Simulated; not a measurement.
# YWClO4 (C2/m): Cl_i (6-fold void), q = 0

One charge state (0) of a self-interstitial in YWClO4 (C2/m), run in a cell of 56 host atoms with 1 Cl put in.

Calculated with an electronic-structure code; plane-wave PAW DFT, PBEsol and r2SCAN; relaxation and single points of a defect supercell.

This is a report of a sequence of runs, with most program output left out.

### Step 1. Set-up

The cell holds 57 atoms: 8 Y, 8 W, 9 Cl and 32 O. Its edges and angles: a = 9.953 Å, b = 10.405 Å, c = 12.530 Å, α = 50.4°, β = 75.5°, γ = 75.9°. It derives from YWClO4 (space group C2/m). Nearest the centre at fractional (0.383, 0.613, 0.876): Cl57 at 0.00 Å, O56 at 2.58 Å, Cl18 at 2.59 Å, Cl22 at 2.59 Å, O29 at 2.65 Å, O28 at 2.68 Å, O49 at 2.75 Å, W16 at 2.94 Å.

As a file:

```xyz
57
Lattice="-2.0590 7.2495 6.5019 8.1611 0.0000 6.4543 10.2201 7.2495 -0.0476" Properties=species:S:1:pos:R:3 pbc="T T T"
Y     7.1541    3.6247    2.4806
Y    12.2642    7.2495    2.4568
Y    10.2052    7.2495    8.9587
Y    15.3152   10.8742    8.9349
Y     1.0070    3.6247    3.9737
Y     6.1170    7.2495    3.9499
Y     4.0580    7.2495   10.4518
Y     9.1681   10.8742   10.4280
W     4.9354    3.6247    4.9435
W    10.0455    7.2495    4.9197
W     7.9865    7.2495   11.4216
W    13.0965   10.8742   11.3978
W     3.2257    3.6247    1.5107
W     8.3357    7.2495    1.4869
W     6.2767    7.2495    7.9888
W    11.3868   10.8742    7.9650
Cl    7.7050    3.6247    8.1773
Cl   12.8150    7.2495    8.1535
Cl    2.5949    7.2495    8.2011
Cl    7.7050   10.8742    8.1773
Cl    8.6172    3.6247    4.7313
Cl   13.7273    7.2495    4.7075
Cl    3.5072    7.2495    4.7551
Cl    8.6172   10.8742    4.7313
O     4.9336    3.6247    1.9818
O    10.0436    7.2495    1.9580
O     7.9847    7.2495    8.4599
O    13.0947   10.8742    8.4361
O     3.2275    3.6247    4.4725
O     8.3375    7.2495    4.4487
O     6.2785    7.2495   10.9506
O    11.3886   10.8742   10.9268
O     2.3377    2.2357    2.2216
O     7.4478    5.8605    2.1978
O     5.3888    5.8605    8.6997
O    10.4988    9.4852    8.6759
O     5.8234    5.0138    4.2326
O    10.9334    8.6385    4.2088
O     8.8744    8.6385   10.7107
O    13.9845   12.2633   10.6869
O     5.8234    2.2357    4.2326
O    10.9334    5.8605    4.2088
O     0.7133    5.8605    4.2564
O     5.8234    9.4852    4.2326
O    10.4988    5.0138    8.6759
O    15.6089    8.6385    8.6521
O     5.3888    8.6385    8.6997
O    10.4988   12.2633    8.6759
O     5.0524    3.6247    6.6967
O    10.1625    7.2495    6.6729
O    -0.0576    7.2495    6.7205
O     5.0524   10.8742    6.6967
O    11.2698    3.6247    6.2119
O    16.3798    7.2495    6.1881
O     6.1597    7.2495    6.2357
O    11.2698   10.8742    6.2119
Cl   13.1647    9.1285    6.4048
```

Known beforehand: the electronic dielectric constant, principal values (3.38, 3.65, 3.81), and the static one, principal values (8.78, 8.84, 9.64), computed on the host (DFPT, PBEsol).

The cell's shortest repeat is 10.0 Å.

The total moment is held at 1 μB.

### Step 2. Relaxation, PBEsol

Each atom starts 0.05 Å or so off its site in a random direction. Forces are taken at one point at (¼, ¼, ¼). The electron count is odd, so at least one spin is unpaired; this run locks the moment at 1 μB.

File q0_M1.relax/input.yaml:

```yaml
crystal:
  lattice:
    - [-2.05898538, 7.24948739, 6.50188283]
    - [8.16109766, 0.0, 6.45428164]
    - [10.22008304, 7.24948739, -0.04760119]
  atoms:
    - { symbol: "Y", position: [0.05459901, 0.33261389, 0.44540099] }
    - { symbol: "Y", position: [0.05459901, 0.33261389, 0.94540099] }
    - { symbol: "Y", position: [0.55459901, 0.83261389, 0.44540099] }
    - { symbol: "Y", position: [0.55459901, 0.83261389, 0.94540099] }
    - { symbol: "Y", position: [0.44540099, 0.16738611, 0.05459901] }
    - { symbol: "Y", position: [0.44540099, 0.16738611, 0.55459901] }
    - { symbol: "Y", position: [0.94540099, 0.66738611, 0.05459901] }
    - { symbol: "Y", position: [0.94540099, 0.66738611, 0.55459901] }
    - { symbol: W, position: [0.31397809, 0.45100973, 0.18602191] }
    - { symbol: W, position: [0.31397809, 0.45100973, 0.68602191] }
    - { symbol: W, position: [0.81397809, 0.95100973, 0.18602191] }
    - { symbol: W, position: [0.81397809, 0.95100973, 0.68602191] }
    - { symbol: W, position: [0.18602191, 0.04899027, 0.31397809] }
    - { symbol: W, position: [0.18602191, 0.04899027, 0.81397809] }
    - { symbol: W, position: [0.68602191, 0.54899027, 0.31397809] }
    - { symbol: W, position: [0.68602191, 0.54899027, 0.81397809] }
[... 36 atom lines left out ...]
    - { symbol: O, position: [0.08389687, 0.88099701, 0.41610313] }
    - { symbol: O, position: [0.08389687, 0.88099701, 0.91610313] }
    - { symbol: O, position: [0.58389687, 0.38099701, 0.41610313] }
    - { symbol: O, position: [0.58389687, 0.38099701, 0.91610313] }
  supercell: [1, 1, 1]
  defects:
    - { interstitial: { symbol: Cl, position: [0.383192, 0.61277, 0.876004] } }
basis:
  ecutwfc: 420
  xc_grid: 2
hamiltonian:
  xc: pbesol
  pseudopotentials: { kind: paw, paw: { folder: soft_1 }, xc_functional: pbe }
kpoints:
  mp_grid: { grid: [1, 1, 1], shift: [0.25, 0.25, 0.25] }
magnetization:
  spin_polarized: true
  initial_magnetization: 1
  spin_locking: { lock_magnetization: hard }
scf:
  occupations: { method: fixed }
  max_iter: 80
output:
  forces: true
  charged_corrections:
    epsilon: [[3.76, 0.0, 0.07], [0.0, 3.38, 0.0], [0.07, 0.0, 3.7]]
    static_epsilon: [[9.63, 0.0, -0.08], [0.0, 8.78, 0.0], [-0.08, 0.0, 8.85]]
relax:
  f_tol: 0.02
  max_steps: 80
  random_displacement: { amplitude: 0.05, seed: 666 }
checkpoint:
  write: "../q0_M1.relax.run"
  compress: false
  write_wavefunctions: true
  write_every: 100000
```

Command:

```
$ dft run input.yaml --threads 4 --pin off --max-ram 7536MiB --backend cpu --events-out ev --progress --plain --runs-dir out
```

Elapsed: 3.9 min, on 4 threads of Arm Neoverse V1, shared host; peak memory 3.1 GiB; 15 min of CPU time.

Relaxation path:

```csv
step,energy less that of the first step (eV),largest force component (eV/Å)
1,0.0000,4.0249
2,-2.0477,0.5855
3,-2.3691,0.4284
4,-2.5039,0.2065
5,-2.5246,0.1709
6,-2.5334,0.0677
7,-2.5359,0.0272
8,-2.5369,0.0145
```

The atoms that moved most (Å, from the sites as typed, ahead of the random displacement, the mean shift of all atoms taken out):

```csv
atom,dx,dy,dz,length
Cl57,-0.284,-0.150,0.358,0.481
Cl18,0.019,-0.393,-0.030,0.395
O28,-0.006,0.337,0.129,0.361
Cl22,0.029,-0.333,-0.096,0.348
O56,-0.016,0.290,-0.016,0.291
O40,0.114,0.001,0.093,0.147
O49,0.018,0.118,0.006,0.119
Cl19,0.009,0.102,-0.035,0.108
```

The largest force component ends at 0.0145 eV/Å, within the tolerance of 0.02 eV/Å. The energy fell by 2.54 eV, counted from the randomly displaced start.

Neighbours of Cl57 at the end:

```csv
atom,distance (Å)
Cl18,2.521
W16,2.659
O56,2.783
O28,2.877
O36,3.051
O29,3.103
Cl22,3.106
O49,3.142
O38,3.199
```

### Step 3. Single point

The relaxed structure is kept and the sampling changed to a 2×2×2 shifted mesh. This run also reports how far each state near the gap is spread, and the spin density at the nuclei.

The sampling is now a 2×2×2 shifted mesh.

File q0_M1.point/input.yaml:

```yaml
crystal:
  checkpoint: "../q0_M1.relax.run"
  host: checkpoint
basis:
  ecutwfc: 420
  xc_grid: 2
hamiltonian:
  xc: pbesol
  pseudopotentials: { kind: paw, paw: { folder: soft_1 }, xc_functional: pbe }
kpoints:
  mp_grid: { grid: [2, 2, 2], shift: [0.5, 0.5, 0.5] }
magnetization:
  spin_polarized: true
  initial_magnetization: 1
  spin_locking: { lock_magnetization: hard }
scf:
  occupations: { method: fermi_dirac, width: 0.01 }
  max_iter: 80
output:
  forces: true
  eigenvalues: true
  charged_corrections:
    epsilon: [[3.76, 0.0, 0.07], [0.0, 3.38, 0.0], [0.07, 0.0, 3.7]]
    static_epsilon: [[9.63, 0.0, -0.08], [0.0, 8.78, 0.0], [-0.08, 0.0, 8.85]]
    defect_position: [0.383192, 0.61277, 0.876004]
  eigenstates: { localisation: true }
  populations: true
  efg: {}
checkpoint:
  read: "../q0_M1.relax.run"
  write: "../q0_M1.point.run"
  compress: false
  write_wavefunctions: false
  write_every: 100000
```

Elapsed: 3.3 min, on 4 threads; peak memory 5.4 GiB; 12 min of CPU time.

Under PBEsol at a 2×2×2 shifted mesh the largest force component on this structure is 0.05 eV/Å.

From eigenstates.tsv, first k-point; energies on the run's zero. The participation number counts the atoms that a state is spread over, of 57; bands count from 0.

```csv
spin,band,energy (eV),occupation,participation,largest share on,share
down,221,4.933,1.00,9.1,Cl57,0.28
down,222,4.962,1.00,11.5,Cl19,0.18
down,223,5.032,1.00,11.6,Cl21,0.14
down,224,5.082,1.00,7.7,Cl19,0.27
down,225,5.350,1.00,6.2,Cl20,0.22
down,226,5.405,1.00,6.4,Cl22,0.30
down,227,6.426,0.00,2.8,Cl57,0.48
down,228,8.859,0.00,24.0,W15,0.12
down,229,8.872,0.00,23.2,W16,0.11
down,230,8.976,0.00,21.8,W15,0.13
down,231,9.067,0.00,13.0,W16,0.23
up,222,4.954,1.00,9.8,Cl19,0.19
up,223,5.005,1.00,9.7,Cl19,0.16
up,224,5.067,1.00,8.2,Cl19,0.26
up,225,5.314,1.00,6.5,Cl22,0.31
up,226,5.367,1.00,6.6,Cl20,0.21
up,227,5.628,1.00,3.3,Cl57,0.42
up,228,8.856,0.00,23.5,W15,0.12
up,229,8.870,0.00,22.2,W16,0.12
up,230,8.973,0.00,22.0,W15,0.12
up,231,9.062,0.00,12.9,W16,0.23
up,232,9.112,0.00,19.3,W12,0.13
```

Under PBEsol at the first k-point of a 2×2×2 shifted mesh, the highest filled state is spin up, spread over 3 of 57 atoms, and the lowest empty one, 0.80 eV above it, is spin down, spread over 3 of 57 atoms.

Löwdin populations of the atoms near the centre, and their excess over far atoms of the same element, which can also hold differences between inequivalent host sites (the log counts sites from 0):

```csv
atom,distance from the centre (Å),electrons,excess
Cl57,0.48,7.160,-0.193
O29,2.70,6.578,0.012
O56,2.80,6.540,-0.026
O49,2.84,6.544,-0.022
Cl18,2.87,7.148,-0.205
W16,2.89,12.232,0.051
Cl22,2.91,7.334,-0.019
O28,3.00,6.580,0.014
```

The largest moments in the atoms' spheres: Cl57 0.43, Cl18 0.31, O56 0.04, O29 0.01, Cl23 0.01, O45 0.01 μB.

Isotropic hyperfine couplings from the contact spin densities (Fermi contact term with core polarisation, no dipolar part), the largest:

```csv
atom,isotope,distance from the centre (Å),contact spin density (e/Å³),A (MHz)
Cl18,35Cl,2.87,1.19,77.5
Cl57,35Cl,0.48,0.858,55.7
W16,183W,2.89,-0.243,-6.8
O56,17O,2.80,0.0656,-5.9
O29,17O,2.70,0.0396,-3.6
O45,17O,5.31,0.0352,-3.2
O25,17O,5.19,0.0224,-2.0
W9,183W,3.07,-0.0627,-1.8
W13,183W,5.25,-0.0502,-1.4
Y6,89Y,4.59,-0.0369,1.2
```

### Step 4. Levels and charges at this geometry, r2SCAN

r2SCAN on the same structure is run to see how far the result rests on the functional, though not on the errors that semilocal functionals share; the sampling changes too, to one point at (¼, ¼, ¼), so differences hold both changes. This run also reports how far each state near the gap is spread, and the spin density at the nuclei.

The sampling is now one point at (¼, ¼, ¼).

File q0_M1.r2scan/input.yaml:

```yaml
crystal:
  checkpoint: "../q0_M1.relax.run"
  host: checkpoint
basis:
  ecutwfc: 500
  xc_grid: 2
hamiltonian:
  xc: r2scan
  pseudopotentials: { kind: paw, paw: { folder: soft_1 } }
kpoints:
  mp_grid: { grid: [1, 1, 1], shift: [0.25, 0.25, 0.25] }
magnetization:
  spin_polarized: true
  initial_magnetization: 1
  spin_locking: { lock_magnetization: hard }
scf:
  occupations: { method: fermi_dirac, width: 0.01 }
  max_iter: 80
output:
  forces: true
  eigenvalues: true
  charged_corrections:
    epsilon: [[3.76, 0.0, 0.07], [0.0, 3.38, 0.0], [0.07, 0.0, 3.7]]
    static_epsilon: [[9.63, 0.0, -0.08], [0.0, 8.78, 0.0], [-0.08, 0.0, 8.85]]
    defect_position: [0.383192, 0.61277, 0.876004]
  eigenstates: { localisation: true }
  populations: true
  efg: {}
  band_densities: [{ bands: [v1, v1] }, { bands: [c1, c1] }]
  write_density: true
  write_potential: true
  volumetric_format: npy
checkpoint:
  write: "../q0_M1.r2scan.run"
  compress: false
  write_wavefunctions: false
  write_every: 100000
```

Run time: 2.3 min. Hardware: 4 threads; peak memory 4.1 GiB.

Under r2SCAN at one point at (¼, ¼, ¼) the largest force component on this structure is 0.36 eV/Å, so it isn't at rest in these settings.

Under r2SCAN at one point at (¼, ¼, ¼), the highest filled state is spin up, spread over 4 of 57 atoms, and the lowest empty one, 1.37 eV above it, is spin down, spread over 3 of 57 atoms.

The largest moments in the atoms' spheres: Cl57 0.46, Cl18 0.33, O56 0.04, O29 0.01, Cl23 0.01, O25 0.01 μB.

Contact couplings A = (2/3) μ0 ge μB gN μN ρs / (2S h), for each element's most abundant magnetic isotope:

```csv
atom,isotope,distance from the centre (Å),contact spin density (e/Å³),A (MHz)
Cl18,35Cl,2.87,1.80,116.8
Cl57,35Cl,0.48,1.56,101.1
O56,17O,2.80,0.102,-9.2
W16,183W,2.89,-0.303,-8.5
O29,17O,2.70,0.0478,-4.3
```

Spin density in the ac plane at fractional y = 0.613, through the centre, with atoms of Y and Cl and O within 0.45 Å of it.

Ten even steps from '0' (-0.01 e/Å³) to '9' (0.20 e/Å³), each cell a mean:
```
0000000000000000000000000000
0000000000122100000000000000
0000000000399410000000000000
0000000000058410000000000000
0000000000000000000000000000
0000000000010000000000000000
0000000000000000000000000000
0000000000000000000000000000
0000000000000000000000000000
0000000000000000000000000000
0000000000000000000000000000
0000000000000000000000000000
0000000000000000000000000000
0000000000000000000000000000
0000000000000000000000000000
0000000000000000000000000000
0000000000000000000000000000
0000000000000000000000000000
0000000000000000000000000000
0000000000000000000000000000
0000000000000000000000000000
0000000000000000000000000000
0000000000000000000000000000
0000000000000000000000000000
```
Columns run along a (10.0 Å), rows up along c (12.5 Å). Atoms in or near the plane, at fractional coordinates: Y at (0.94, 0.05), Y at (0.94, 0.56), Cl at (0.12, 0.38), Cl at (0.09, 0.86), O at (0.63, 0.37), O at (0.66, 0.88), O at (0.68, 0.13), O at (0.42, 0.09), O at (0.41, 0.58), Cl at (0.41, 0.83).

### Step 5. Another attempt

The same state is set up once more, with less care.

File q0_M1.try0/input.yaml:

```yaml
crystal:
  lattice:
    - [-2.05898538, 7.24948739, 6.50188283]
    - [8.16109766, 0.0, 6.45428164]
    - [10.22008304, 7.24948739, -0.04760119]
  atoms:
    - { symbol: "Y", position: [0.05423127, 0.3322031, 0.44690602] }
    - { symbol: "Y", position: [0.04806143, 0.33278481, 0.94552712] }
    - { symbol: "Y", position: [0.55678718, 0.8261385, 0.44448169] }
    - { symbol: "Y", position: [0.55636247, 0.83172112, 0.94580425] }
    - { symbol: "Y", position: [0.44535509, 0.16708099, 0.05568528] }
    - { symbol: "Y", position: [0.44459791, 0.17151164, 0.55662801] }
    - { symbol: "Y", position: [0.94381051, 0.66667224, 0.05466337] }
    - { symbol: "Y", position: [0.94024391, 0.66704355, 0.55879407] }
    - { symbol: W, position: [0.31627478, 0.44945001, 0.18856927] }
    - { symbol: W, position: [0.31263741, 0.45181666, 0.68727864] }
    - { symbol: W, position: [0.81258641, 0.94924742, 0.18711961] }
    - { symbol: W, position: [0.81358089, 0.95188826, 0.6879472] }
    - { symbol: W, position: [0.18434467, 0.04970947, 0.31291208] }
    - { symbol: W, position: [0.18656723, 0.04651682, 0.81737285] }
    - { symbol: W, position: [0.68832457, 0.54421896, 0.31494088] }
    - { symbol: W, position: [0.68161731, 0.54833975, 0.82035752] }
[... 37 atom lines left out ...]
    - { symbol: O, position: [0.08682707, 0.87695939, 0.9180276] }
    - { symbol: O, position: [0.5863439, 0.37574189, 0.4157696] }
    - { symbol: O, position: [0.60312588, 0.35884052, 0.93641599] }
    - { symbol: Cl, position: [0.40817202, 0.64234062, 0.82987308] }
  host:
    repeats: [1, 1, 1]
    atoms:
      - { symbol: "Y", position: [0.05459901, 0.33261389, 0.44540099] }
      - { symbol: "Y", position: [0.05459901, 0.33261389, 0.94540099] }
      # ... 54 more atoms of the perfect host
basis:
  ecutwfc: 420
  xc_grid: 2
hamiltonian:
  xc: pbesol
  pseudopotentials: { kind: paw, paw: { folder: soft_1 }, xc_functional: pbe }
kpoints:
  mp_grid: { grid: [1, 1, 1], shift: [0.25, 0.25, 0.25] }
magnetization:
  spin_polarized: true
  initial_magnetization: 1
  spin_locking: { lock_magnetization: hard }
scf:
  occupations: { method: gaussian, width: 2.0 }
  max_iter: 100
output:
  forces: true
  eigenvalues: true
  charged_corrections:
    epsilon: [[3.76, 0.0, 0.07], [0.0, 3.38, 0.0], [0.07, 0.0, 3.7]]
    static_epsilon: [[9.63, 0.0, -0.08], [0.0, 8.78, 0.0], [-0.08, 0.0, 8.85]]
    defect_position: [0.383192, 0.61277, 0.876004]
```

Wall time 95 s (4 threads); peak memory 3.6 GiB.

The run finished. A setting was moved off its sound value on purpose, so it serves as a test and not as the result.

The fault put into the input: a smearing of electronvolts.

What was changed: scf.occupations = {"method": "gaussian", "width": 2.0} (was {"method": "fixed"}).

Its energy stands 3.670 eV below that of the sound run, in free energy, which holds the smearing's entropy term.

From the caveats of place-levels on the PBEsol run of this state at a 2×2×2 shifted mesh, each cut to its opening words:

- charge 0 (1 μB): the far atoms show a dipole or second moment of the defect's charge, for which the correction takes or leaves out 0.081 eV: further moments aren't read, and [...]
- charge 0 (1 μB): its displacements don't fall off away from the defect: farther atoms stand 0.065 Å off the host's places

### Step 6. Results

```
charge                                                                     : 0
total moment                                                               : 1.00 μB, locked in the input
energy gained in the first finished relaxation of this state as set up     : 2.54 eV, from the start as set up
largest displacement from the places given at the start (PBEsol)           : 0.48 Å
neighbours of Cl57 (PBEsol)                                                : Cl 2.52, W 2.66, O 2.78, O 2.88, O 3.05, O 3.10, Cl 3.11, O 3.14 Å
highest filled state at the first k-point (PBEsol, 2×2×2 shifted mesh)     : spin up, spread over 3 of 57 atoms
lowest empty state at the first k-point (PBEsol, 2×2×2 shifted mesh)       : 0.80 eV above it, spin down, spread over 3 of 57 atoms
largest moment in an atom's sphere (PBEsol, 2×2×2 shifted mesh)            : 0.43 μB on Cl57
largest contact hyperfine coupling (PBEsol, 2×2×2 shifted mesh)            : 78 MHz (35Cl, Cl18)
highest filled state at the first k-point (r2SCAN, one point at (¼, ¼, ¼)) : spin up, spread over 4 of 57 atoms
lowest empty state at the first k-point (r2SCAN, one point at (¼, ¼, ¼))   : 1.37 eV above it, spin down, spread over 3 of 57 atoms
largest moment in an atom's sphere (r2SCAN, one point at (¼, ¼, ¼))        : 0.46 μB on Cl57
```

At charge 0 the cell relaxes by 2.54 eV from its start (a figure that depends in part on that start) in its first finished relaxation; after the last one (PBEsol) atoms stand up to 0.48 Å from the places given at the start; at the first k-point (PBEsol, 2×2×2 shifted mesh) the highest filled state is spread over 3 of 57 atoms and the lowest empty one lies 0.80 eV above it. place-levels (PBEsol) holds charge 0 at 1 μB, and puts (+1/0) at 0.67 eV and (0/−1) at 0.92 eV above the valence top, with a gap of 3.19 eV. The energy fell by 2.537 eV from the randomly displaced start; against the sites as typed, Cl57 ends farthest off, by 0.48 Å, once the mean shift is taken out. Limits (PBEsol results): PBEsol makes the gap too small and tends to spread out bound carriers; spin–orbit coupling, which can matter with heavy atoms, is left out.

[Logs are printed without paths, hosts, clocks, repeated set-up lines and the standing remarks that a program may print on its own settings, such as how far it seeks lower states.]

[Hosts, paths, dates, database ids (printed as entryN), source tags and the programs' standing remarks are cut or masked in the printed files.]

[A defect's name tells the site on which it was built; relaxed atoms can leave that site.]

[For some hosts the program warned that the k-mesh of the response run may be too coarse for force constants and the static dielectric constant; such warnings are not shown here.]
